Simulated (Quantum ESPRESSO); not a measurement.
# TaC (Fm-3m): phonons by level of theory, part 3 of 4

Wanted: the same phonon run on TaC (Fm-3m) at several levels.

Quantum ESPRESSO 7.5; DFT LDA, scalar-relativistic, plane waves, PseudoDojo norm-conserving pseudopotentials.

So far, highest optical zone-centre mode (no LO-TO term) (cm⁻¹): step 6 (modes with the sum rule) 576; step 10 (PBEsol PseudoDojo norm-conserving, cell volume +2.3 %) 562.

The database entry behind the starting cell differs from later determinations by our own check (0.1 to 0.3 % short, probably kX units), so it need not match the best structure at ambient conditions.

**12. Relaxing the cell and atoms, PBE, PseudoDojo NC**

The potential files change with the level, under the same file names as before.

This step: DFT PBE, scalar-relativistic, plane waves, PseudoDojo norm-conserving pseudopotentials (Quantum ESPRESSO 7.5).

relax.in

```
&CONTROL
  calculation   = 'vc-relax'
  prefix        = 'x'
  outdir        = './tmp'
  pseudo_dir    = './pseudo'
  tprnfor       = .true.
  tstress       = .true.
  forc_conv_thr = 2.0d-05
  etot_conv_thr = 1.0d-07
  nstep         = 40
/
&SYSTEM
  ibrav       = 2
  celldm(1)   = 8.32642015
  nat         = 2
  ntyp        = 2
  ecutwfc     = 98
  occupations = 'smearing'
  smearing    = 'mv'
  degauss     = 0.02
/
&ELECTRONS
  conv_thr         = 1.0d-11
  mixing_beta      = 0.7
  electron_maxstep = 100
/
&IONS
/
&CELL
  press_conv_thr = 0.2
/
ATOMIC_SPECIES
 Ta    180.9479  Ta.upf
 C      12.0110  C.upf
ATOMIC_POSITIONS crystal
 Ta     0.000000000   0.000000000   0.000000000
 C      0.500000000   0.500000000   0.500000000
K_POINTS automatic
 16 16 16 0 0 0
```

The run is started by

```console
OMP_NUM_THREADS=1 mpirun -n 4 pw.x -nk 4 -in relax.in > relax.out
```

Log:

```text
[banners, grids, parts of the stress and lines that vanish by symmetry left out]
[banner, memory and clock lines left out]
Program PWSCF v.7.5

[...]
kinetic-energy cutoff     =      98.0000  Ry
     charge density cutoff     =     392.0000  Ry
     scf convergence threshold =      1.0E-11
[...]
energy convergence thresh.=      1.0E-07
     force convergence thresh. =      2.0E-05
     press convergence thresh. =      2.0E-01
     Exchange-correlation= PBE
                           (   1   4   3   4   0   0   0)
[...]
48 Sym. Ops., with inversion, found
[...]
number of k points=   145  Marzari-Vanderbilt smearing, width (Ry)=  0.0200
[...]
End of self-consistent calculation
[...]
the Fermi energy is    20.5908 ev
!    total energy              =    -142.33947515 Ry
[...]
press convergence thresh. =      2.0E-01
     Exchange-correlation= PBE
                           (   1   4   3   4   0   0   0)
[...]
48 Sym. Ops., with inversion, found
[...]
number of k points=   145  Marzari-Vanderbilt smearing, width (Ry)=  0.0200
[...]
c_bands:  1 eigenvalues not converged
     c_bands:  1 eigenvalues not converged
     c_bands:  1 eigenvalues not converged
[...]
End of self-consistent calculation
[...]
the Fermi energy is    19.5925 ev
!    total energy              =    -142.34317289 Ry
[...]
convergence has been achieved in  16 iterations
[...]
atom    1 type  1   force =     0.00000000   -0.00000000    0.00000000
     atom    2 type  2   force =    -0.00000000    0.00000000   -0.00000000
     Total force =     0.000000     Total SCF correction =     0.000000
[...]
total   stress  (Ry/bohr**3)                   (kbar)     P=        0.00
[...]
XML data file, charge density, pseudopotentials, collected wavefunctions
```

Wall time 1.8 min (4 MPI ranks of Arm Neoverse V2, shared host).

Step by step:

```tsv
step	energy less that of the first step (eV)	largest force (eV/Å)	pressure (GPa)	volume (Å³)
1	0.0000	0.0000	16.52	21.39
2	-0.0206	0.0000	-10.99	23.24
3	-0.0501	0.0000	-0.87	22.46
4	-0.0502	0.0000	0.05	22.40
5	-0.0502	0.0000	0.00	22.40
6	-0.0503	0.0000	0.00	22.40
```

```tsv
conventional cell, symmetrised	before	after	change
a (Å)	4.406	4.475	+1.6 %
b (Å)	4.406	4.475	+1.6 %
c (Å)	4.406	4.475	+1.6 %
volume (Å³/atom)	10.69	11.20	+4.7 %
```

The relaxed structure:

```
CELL_PARAMETERS angstrom
-2.23737 0.00000 2.23737
0.00000 2.23737 2.23737
-2.23737 2.23737 0.00000
ATOMIC_POSITIONS crystal
Ta 0.00000 0.00000 0.00000
C 0.50000 0.50000 0.50000
```

Numbers from this step:

| Property | Result |
| --- | --- |
| volume per atom | 11.20 Å³ |
| pressure | 0 GPa |

The volume changes by +4.7 % from the cell with which this run began.

**13. Self-consistent run for the response, PBE, PseudoDojo NC**

scf.in

```
&CONTROL
  calculation = 'scf'
  prefix      = 'x'
  outdir      = './tmp'
  pseudo_dir  = './pseudo'
  tprnfor     = .true.
  tstress     = .true.
/
&SYSTEM
  ibrav       = 2
  celldm(1)   = 8.45604256
  nat         = 2
  ntyp        = 2
  ecutwfc     = 82.0
  occupations = 'smearing'
  smearing    = 'mv'
  degauss     = 0.02
/
&ELECTRONS
  conv_thr         = 1.0d-12
  mixing_beta      = 0.7
  electron_maxstep = 100
/
ATOMIC_SPECIES
 Ta    180.9479  Ta.upf
 C      12.0110  C.upf
ATOMIC_POSITIONS crystal
 Ta     0.000000000   0.000000000   0.000000000
 C      0.500000000   0.500000000   0.500000000
K_POINTS automatic
 16 16 16 0 0 0
```

The run is started by

```console
OMP_NUM_THREADS=1 mpirun -n 4 pw.x -nk 4 -in scf.in > scf.out
```

Log:

```text
[banners, grids, parts of the stress and lines that vanish by symmetry left out]
[banner, memory and clock lines left out]
Program PWSCF v.7.5

[...]
kinetic-energy cutoff     =      82.0000  Ry
     charge density cutoff     =     328.0000  Ry
     scf convergence threshold =      1.0E-12
[...]
Exchange-correlation= PBE
                           (   1   4   3   4   0   0   0)
[...]
48 Sym. Ops., with inversion, found
[...]
number of k points=   145  Marzari-Vanderbilt smearing, width (Ry)=  0.0200
[...]
End of self-consistent calculation
[...]
the Fermi energy is    19.5926 ev
!    total energy              =    -142.34310884 Ry
[...]
convergence has been achieved in  16 iterations
[...]
atom    1 type  1   force =     0.00000000    0.00000000    0.00000000
     atom    2 type  2   force =     0.00000000    0.00000000    0.00000000
     Total force =     0.000000     Total SCF correction =     0.000000
[...]
total   stress  (Ry/bohr**3)                   (kbar)     P=       -0.53
[...]
XML data file, charge density, pseudopotentials, collected wavefunctions
```

Elapsed: 21 s, on 4 MPI ranks.

This step gave:

```
pressure : -0.05300 GPa
```

**14. Zone-centre response, PBE, PseudoDojo NC**

It starts from a fresh copy of the ground state of step 13.

ph.in

```
phonons
&INPUTPH
  prefix       = 'x'
  outdir       = './tmp'
  fildyn       = 'g.dyn'
  tr2_ph       = 1.0d-18
  alpha_mix(1) = 0.4
  nmix_ph      = 8
/
0.000000000000 0.000000000000 0.000000000000
```

The run is started by

```console
OMP_NUM_THREADS=1 mpirun -n 4 ph.x -nk 4 -in ph.in > ph.out
```

Log:

```text
[banners, grids, parts of the stress and lines that vanish by symmetry left out]
[banner, memory and clock lines left out]
Program PHONON v.7.5

[...]
Exchange-correlation= PBE
                           (   1   4   3   4   0   0   0)
[...]
kinetic-energy cut-off    =      82.0000  Ry
     charge density cut-off    =     328.0000  Ry
     convergence threshold     =      1.0E-18
[...]
Exchange-correlation= PBE
                           (   1   4   3   4   0   0   0)
[...]
q = (   0.0000000   0.0000000   0.0000000 )
     49 Sym.Ops. (with q -> -q+G )
     G cutoff =  594.0848  (  15089 G-vectors)     FFT grid: ( 36, 36, 36)
     number of k points=   145  Marzari-Vanderbilt smearing, width (Ry)=  0.0200
[...]
Mode symmetry, O_h (m-3m)  point group:
[...]
Representation #   1 modes #   1   2   3
[...]
End of self-consistent calculation
     Convergence has been achieved
     Representation #   2 modes #   4   5   6
[...]
End of self-consistent calculation
     Convergence has been achieved
[...]
q = (    0.000000000   0.000000000   0.000000000 )
[...]
freq (    1) =      -0.016960 [THz] =      -0.565727 [cm-1]
     freq (    2) =      -0.016960 [THz] =      -0.565727 [cm-1]
     freq (    3) =      -0.016960 [THz] =      -0.565727 [cm-1]
     freq (    4) =      16.190990 [THz] =     540.073292 [cm-1]
     freq (    5) =      16.190990 [THz] =     540.073292 [cm-1]
     freq (    6) =      16.190990 [THz] =     540.073292 [cm-1]
[...]
Mode symmetry, O_h (m-3m)  point group:
     freq (   1-   3) =         -0.6  [cm-1]   --> T_1u G_15  G_4- I
     freq (   4-   6) =        540.1  [cm-1]   --> T_1u G_15  G_4- I
```

Run time: 3.3 min. Hardware: 4 MPI ranks; 13 min of CPU time.

Read from the output:

```yaml
largest_acoustic_frequency_at_the_zone_centre_before_the_sum_rule: -0.57 cm⁻¹
highest_optical_zone_centre_mode_no_lo_to_term: 540.1 cm⁻¹
lowest_optical_zone_centre_mode: 540.1 cm⁻¹
```

The acoustic modes at Γ come out as far as 0.6 cm⁻¹ from zero, where they should vanish, a small numerical error.

**15. Zone-centre analysis, PBE, PseudoDojo NC**

dynmat.in

```
&INPUT
  fildyn = 'g.dyn'
  asr    = 'simple'
  fileig = 'dynmat.eig'
/
```

The run is started by

```console
dynmat.x -in dynmat.in > dynmat.out
```

Log:

```text
[banner, memory and clock lines left out]
Program DYNMAT v.7.5

     Reading Dynamical Matrix from file g.dyn
     ...Force constants read
     ...epsilon and Z* not read (not found on file)
     A direction for q was not specified:TO-LO splitting will be absent

     Polarizability (A^3 units)
     multiply by 1.000000 for Clausius-Mossotti correction
         0.000000    0.000000    0.000000
         0.000000    0.000000    0.000000
         0.000000    0.000000    0.000000

     IR activities are in (D/A)^2/amu units

# mode   [cm-1]    [THz]      IR
    1      0.00    0.0000    0.0000
    2      0.00    0.0000    0.0000
    3      0.00    0.0000    0.0000
    4    540.07   16.1908    0.0000
    5    540.07   16.1908    0.0000
    6    540.07   16.1908    0.0000
```

It took 0.47 s on 1 thread.

Unit eigenvectors of the mass-weighted matrix after the sum rule; no LO-TO term. Modes at Γ, with each element's share of the kinetic energy:

```tsv
mode	frequency (cm⁻¹)	symmetry	Ta %	C %
1	0.0	acoustic	94	6
2	0.0	acoustic	94	6
3	0.0	acoustic	94	6
4	540.1	T1u	6	94
5	540.1	T1u	6	94
6	540.1	T1u	6	94
```

With PBE and PseudoDojo NC the highest optical mode lies at 540 cm⁻¹, -6.2 % from the first level, in a cell 4.7 % larger.

**16. A frozen mode, PBE, PseudoDojo NC**

The atoms are moved along one mode, by 0.015 Å at most in any Cartesian component, and the restoring forces give its frequency without the response code: a check of the response kernel of this functional.

frozen.in

```
&CONTROL
  calculation = 'scf'
  prefix      = 'x'
  outdir      = './tmp'
  pseudo_dir  = './pseudo'
  tprnfor     = .true.
/
&SYSTEM
  ibrav       = 2
  celldm(1)   = 8.45604256
  nat         = 2
  ntyp        = 2
  ecutwfc     = 82.0
  occupations = 'smearing'
  smearing    = 'mv'
  degauss     = 0.02
/
&ELECTRONS
  conv_thr         = 1.0d-11
  mixing_beta      = 0.7
  electron_maxstep = 100
/
ATOMIC_SPECIES
 Ta    180.9479  Ta.upf
 C      12.0110  C.upf
ATOMIC_POSITIONS crystal
 Ta     0.000222511  -0.000222511   0.000222511
 C      0.496647854   0.503352146   0.496647854
K_POINTS automatic
 16 16 16 0 0 0
```

The run is started by

```console
OMP_NUM_THREADS=1 mpirun -n 4 pw.x -nk 4 -in frozen.in > frozen.out
```

Log:

```text
[banners, grids, parts of the stress and lines that vanish by symmetry left out]
[banner, memory and clock lines left out]
Program PWSCF v.7.5

[...]
kinetic-energy cutoff     =      82.0000  Ry
     charge density cutoff     =     328.0000  Ry
     scf convergence threshold =      1.0E-11
[...]
Exchange-correlation= PBE
                           (   1   4   3   4   0   0   0)
[...]
8 Sym. Ops. (no inversion) found
[...]
number of k points=   349  Marzari-Vanderbilt smearing, width (Ry)=  0.0200
[...]
End of self-consistent calculation
[...]
the Fermi energy is    19.5920 ev
!    total energy              =    -142.34299527 Ry
[...]
convergence has been achieved in  14 iterations
[...]
atom    1 type  1   force =     0.00751364    0.00000000    0.00000000
     atom    2 type  2   force =    -0.00751364    0.00000000    0.00000000
     Total force =     0.010626     Total SCF correction =     0.000000

     XML data file, charge density, pseudopotentials, collected wavefunctions
```

Run time: 43 s. Hardware: 4 MPI ranks.

This step gave:

```yaml
frequency_from_the_forces: 540 cm⁻¹
frequency_from_linear_response: 540.1 cm⁻¹
```

The forces give 540.0 cm⁻¹ against 540.1 cm⁻¹ from linear response after the sum rule.

**17. Relaxation, LDA, JTH PAW**

The potential files change with the level, under the same file names as before.

This step: DFT LDA, scalar-relativistic, plane waves, JTH PAW pseudopotentials (Quantum ESPRESSO 7.5).

relax.in, as its differences from that of step 12:

```diff
@@ -16,3 +16,4 @@
   ntyp        = 2
-  ecutwfc     = 98
+  ecutwfc     = 60
+  ecutrho     = 300.0
   occupations = 'smearing'
```

The run is started by

```console
OMP_NUM_THREADS=1 mpirun -n 4 pw.x -nk 4 -in relax.in > relax.out
```

Log:

```text
[banners, grids, parts of the stress and lines that vanish by symmetry left out]
[banner, memory and clock lines left out]
Program PWSCF v.7.5

[...]
kinetic-energy cutoff     =      60.0000  Ry
     charge density cutoff     =     300.0000  Ry
     scf convergence threshold =      1.0E-11
[...]
energy convergence thresh.=      1.0E-07
     force convergence thresh. =      2.0E-05
     press convergence thresh. =      2.0E-01
     Exchange-correlation= SLA PW NOGX NOGC
                           (   1   4   0   0   0   0   0)
[...]
48 Sym. Ops., with inversion, found
[...]
number of k points=   145  Marzari-Vanderbilt smearing, width (Ry)=  0.0200
[...]
End of self-consistent calculation
[...]
the Fermi energy is    20.0967 ev
!    total energy              =    -726.69245648 Ry
[...]
press convergence thresh. =      2.0E-01
     Exchange-correlation= SLA PW NOGX NOGC
                           (   1   4   0   0   0   0   0)
[...]
48 Sym. Ops., with inversion, found
[...]
number of k points=   145  Marzari-Vanderbilt smearing, width (Ry)=  0.0200
[...]
c_bands:  1 eigenvalues not converged
     c_bands:  1 eigenvalues not converged
     c_bands:  1 eigenvalues not converged
[...]
End of self-consistent calculation
[...]
the Fermi energy is    20.0170 ev
!    total energy              =    -726.69248483 Ry
[...]
convergence has been achieved in  15 iterations
[...]
atom    1 type  1   force =     0.00000000    0.00000000    0.00000000
     atom    2 type  2   force =    -0.00000000   -0.00000000    0.00000000
     Total force =     0.000000     Total SCF correction =     0.000000
[...]
total   stress  (Ry/bohr**3)                   (kbar)     P=        0.05
[...]
XML data file, charge density, pseudopotentials, collected wavefunctions
```

Elapsed: 45 s, on 4 MPI ranks; 3 min of CPU time.

Relaxation path:

```tsv
step	energy less that of the first step (eV)	largest force (eV/Å)	pressure (GPa)	volume (Å³)
1	0.0000	0.0000	1.33	21.39
2	-0.0001	0.0000	-1.11	21.53
3	-0.0003	0.0000	-0.01	21.46
4	-0.0003	0.0000	0.01	21.46
5	-0.0004	0.0000	0.01	21.46
```

```tsv
conventional cell, symmetrised	before	after	change
a (Å)	4.406	4.412	+0.1 %
b (Å)	4.406	4.412	+0.1 %
c (Å)	4.406	4.412	+0.1 %
volume (Å³/atom)	10.69	10.73	+0.4 %
```

Final coordinates:

```
CELL_PARAMETERS angstrom
-2.20576 0.00000 2.20576
0.00000 2.20576 2.20576
-2.20576 2.20576 0.00000
ATOMIC_POSITIONS crystal
Ta 0.00000 0.00000 0.00000
C 0.50000 0.50000 0.50000
```

Numbers from this step:

| Quantity | Value |
| --- | --- |
| volume per atom | 10.73 Å³ |
| pressure | 0.005 GPa |

The volume changes by +0.4 % from the cell with which this run began.

(Part 3 of 4 ends here.)

[Host names and launcher messages were left out of these logs when they were recorded.]

[Logs are printed without paths, hosts, clocks, repeated set-up lines and the standing remarks that a program may print on its own settings, such as how far it seeks lower states.]

[Hosts, paths, dates, database ids (printed as entryN), source tags and the programs' standing remarks are cut or masked in the printed files.]
